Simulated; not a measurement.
# The Ewald energy of fcc platinum and its pressure from the ion-sphere model

A plane-wave calculation of a metal reports its total energy as a sum of large terms, one of them the Ewald energy of the ions. An estimate by hand shows whether the printed term has the right size for the valence charge and the cell volume, and what it means that such a term pulls on the crystal. The case here is fcc platinum, with one atom in the primitive cell.

## From the lattice to one sphere

In a periodic crystal the average (G = 0) parts of the ion-ion, ion-electron and electron-electron energies each diverge, but their divergences cancel because the cell is neutral. Dropping them leaves the ions as point charges $Ze$ in a uniform background of opposite charge. A finite remainder, due to the pseudopotential's departure from a pure Coulomb form near the nucleus, is counted separately and isn't part of the Ewald term.

The approximation is to replace the Wigner-Seitz cell by a sphere of the same volume, with the ion at its centre:

$$\frac{4\pi}{3}r_s^3=V_a .$$

The sphere is neutral and spherically symmetric, so it has no field outside, and separate spheres don't interact. Two energies remain. The potential at the centre of the uniform charge gives the attraction $E_1$, and the repulsion of the background within itself gives $E_2$:

$$E_1=-\frac{3}{2}\,\frac{Z^2e^2}{4\pi\varepsilon_0 r_s},\qquad E_2=+\frac{3}{5}\,\frac{Z^2e^2}{4\pi\varepsilon_0 r_s},$$

$$E=E_1+E_2=-\frac{9}{10}\,\frac{Z^2e^2}{4\pi\varepsilon_0 r_s}.$$

Since $r_s\propto V_a^{1/3}$, the energy goes as $V_a^{-1/3}$, and the pressure is

$$P=-\frac{dE}{dV_a}=\frac{E}{3V_a}.$$

## The numbers

| quantity | symbol | value | unit | origin |
| --- | --- | --- | --- | --- |
| volume an atom | $V_a$ | 15.293 | Å³ | computed [1] |
| valence charge of the Pt pseudo-ion | $Z$ | 18 | e | property of the data set used in the run |

[1] Computed: unnamed code, plane-wave PAW DFT, r2SCAN; relaxation of a reference phase for chemical potentials.

Constants: $e^2/4\pi\varepsilon_0$ = 14.4 eV Å; 160.22 GPa per eV/Å³.

The volume comes from the relaxation listed below. The charge $Z$ belongs to the pseudo-ion: it counts the 5s and 5p electrons along with the 5d and 6s ones.

The runs behind the computed values (settings):

| task | program | k mesh | cutoff | occupations | volume an atom (Å³) |
| --- | --- | --- | --- | --- | --- |
| relaxation | unnamed code | 17×17×17 | 500 eV | fermi-dirac 0.05 eV | 15.293 |

The radius of the sphere is

$$r_s=\left(\frac{3\times15.293\ \text{Å}^3}{4\pi}\right)^{1/3}=1.5398\ \text{Å}.$$

The attraction of the ion to its background is

$$E_1=-1.5\times18^2\times\frac{14.4\ \text{eV Å}}{1.5398\ \text{Å}}=-4545.0\ \text{eV},$$

and the self-energy of the background is

$$E_2=0.6\times18^2\times\frac{14.4\ \text{eV Å}}{1.5398\ \text{Å}}=1818.0\ \text{eV}.$$

Together they give, for each atom,

$$E=-4545.0\ \text{eV}+1818.0\ \text{eV}=-2727.0\ \text{eV}.$$

The pressure of this term is

$$P=\frac{-2727.0\ \text{eV}}{3\times15.293\ \text{Å}^3}\times160.22\ \frac{\text{GPa}}{\text{eV/Å}^3}=-9523\ \text{GPa}.$$

## What the pressure means

The negative sign means that the term draws the crystal together. No such tension acts on platinum as a whole, because the uniform background is a device of the bookkeeping and most of the real electrons sit close to the ions. The other electrostatic terms cancel most of the pull, and the kinetic and exchange-correlation energies of the electrons balance what is left at the relaxed volume.

The limit of tight, neutral atoms shows the cancellation. If each ion's electrons formed a compact cloud around it, the lattice of clouds would have the same volume-dependent energy as the lattice of ions, with coefficient $-9/10$. The cross term between ions and clouds, with the charges opposite and each pair counted in full, would have $+18/10$. The sum is zero, as it must be for neutral atoms that don't touch. Both $E$ and $P$ also scale as $Z^2$, so a pseudo-ion with fewer valence electrons would give quite different values for the same metal.

## Which way the model errs

The sphere model gives a lower bound to the Ewald energy. To see this, spread each ion's charge evenly over a ball of radius $r_s$, leaving the background in place. The total energy of this smooth charge distribution is the energy of its electric field and can't be negative.

Now shrink the balls back to points, with energies in units of $Z^2e^2/(4\pi\varepsilon_0r_s)$:

- Removing the self-energy of each ball lowers the energy by $3/5$.
- The attraction to the background within $r_s$ changes from $-6/5$ to $-3/2$, which lowers it by $3/10$. Beyond $r_s$ a ball and a point act alike.
- The repulsion between ions stays the same where balls are separate and rises where they overlap.

The energy of the point lattice therefore can't lie below $-9/10$. It lies somewhat above, because balls can't fill space without gaps and overlaps, and some field is left over.

Known lattice sums for the fcc arrangement put the shift at roughly half a percent, or some 10 to 15 eV here. That size is recalled, not derived, so it sets the error bar and doesn't move the value. The doubt in the computed volume doesn't enter, since the Ewald sum of the run is taken at the same volume, and the functional and the k mesh affect the sum only through that volume.

## Committed value

**Electrostatic energy an atom: −2727 eV, with an error bar of 20 eV towards less negative values** and practically none the other way. The pressure has the same relative error, since $P=E/3V_a$ also holds for the exact lattice sum.

## The bar held, but it was no blind test

| quantity | model | reference value | unit | model less reference |
| --- | --- | --- | --- | --- |
| electrostatic energy an atom, against the Ewald sum of the run | −2727.0 | −2714.4 (a) | eV | −13 (−0.5 %) |

(a) Full calculation, as in [1].

The reference lies 13 eV above the estimate, inside the bar of 20 eV and on the predicted side. This earns little credit, because the bar rested on recalled sums for the same lattice. The committed value was also badly placed: it was a lower bound, in a text that expected the true sum 10 to 15 eV higher.

The reference is the Ewald sum of the run, whose starting structure came from the Crystallography Open Database. It is the exact electrostatics of the same charges at the same volume, so neither the functional nor the k mesh has a part in the miss. Rounding accounts for roughly 0.1 eV. The rest comes from replacing the polyhedral cell by a sphere.

The miss is small for a reason. At the surface of a neutral sphere both the potential and the field vanish, so background charge can be moved from just inside the surface into the corners of the cell at almost no cost. What remains is mainly the field energy of the displaced charge, which is positive and small for a cell as nearly spherical as the fcc one.

The pressure is too negative by the same half a per cent. Neither number is a property of platinum by itself, since both depend on which electrons count as valence.

## Where the formula holds

At a given volume the sphere model gives every crystal structure the same energy. Its error here is far larger than the differences in total energy between the common metal structures, so comparing them takes the exact lattice sum. For fcc the relative error is the same at any volume, but it grows for layered or strongly elongated cells.

Temperature enters through the coupling, the ratio of $Z^2e^2/(4\pi\varepsilon_0r_s)$ to $k_BT$. In solid platinum this ratio is enormous, and thermal motion raises the term only slightly. For point ions in a uniform background the formula remains a fair estimate even in the liquid, as long as the coupling is well above one. Far below one the ions no longer keep apart, and Debye-Hückel screening takes over.

In an alloy, each ion needs a sphere large enough to hold its own neutralising charge, so one common $r_s$ fails if the valence charges differ. In a small particle the uniform background has no natural edge, and the energy has to be found from the actual electron density.

The run (cell relaxation, r2SCAN, Pt, 1 atom, k-mesh 17×17×17, cutoff 500 eV) took 4 s on 8 threads of Arm Neoverse V1, shared host.
